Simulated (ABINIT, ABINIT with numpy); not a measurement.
Records of electronic-structure calculations. Some values are withheld and marked by numbers in brackets.

```
Zero-point renormalisation of the gap of NaHF2 by perturbation theory
1.0
     1.73925    1.00416    4.56853
    -1.73925    1.00416    4.56853
     0.00000   -2.00832    4.56853
Na H F
1 1 2
Direct
  0.00000 0.00000 0.00000
  0.50000 0.50000 0.50000
  0.41688 0.41688 0.41688
  0.58312 0.58312 0.58312
# method: DFT PBEsol, scalar-relativistic, plane waves, PseudoDojo norm-conserving pseudopotentials
# program: ABINIT 10.8.3 and ABINIT with numpy post-processing
# settings of one run: cutoff 44 Ha, 6×6×6 k-mesh, fixed occupations
# cost: 13 runs, 2.4 h in all on 4 MPI ranks of Arm Neoverse V1, shared host (the runs of this entry)
# notes: The program’s warnings: For k-point number: 1,
. The last refinement of the mesh changed the shift by +214 meV, so the sum is not converged. The Fröhlich pole makes the plain sum converge as a + b/N at large N. Thermal expansion and anharmonic terms are left out, and cutoffs and meshes are modest.
# Kohn–Sham gap: 6.93 eV
# zero-point shift of the gap, 3×3×3 wavevectors: -1980 meV on the mass shell, -956 meV linearised
# zero-point shift of the gap, 6×6×6 wavevectors: -1491 meV on the mass shell, -697 meV linearised
# zero-point shift of the gap, 9×9×9 wavevectors: -1420 meV on the mass shell, -535 meV linearised
# zero-point shift of the gap, 12×12×12 wavevectors: -1375 meV on the mass shell, -473 meV linearised
# zero-point shift of the gap, 18×18×18 wavevectors: [1]
# shift at 300 K, densest mesh: -1661 meV
```

Q: Give the missing entries.

[1] zero-point shift of the gap, 18×18×18 wavevectors (NaHF2): -1161 meV on the mass shell, -276 meV linearised. Zero-point motion shifts the gap of NaHF2 by -1161 meV on the densest mesh, 17 % of the Kohn–Sham gap, and heating to 300 K adds -500 meV.

[Launcher and loader lines and one remark on files are left out of these logs.]

[Logs are printed without paths, hosts, clocks, repeated set-up lines and the standing remarks that a program may print on its own settings, such as how far it seeks lower states.]

[Hosts, paths, dates, database ids (printed as entryN), source tags and the programs' standing remarks are cut or masked in the printed files.]
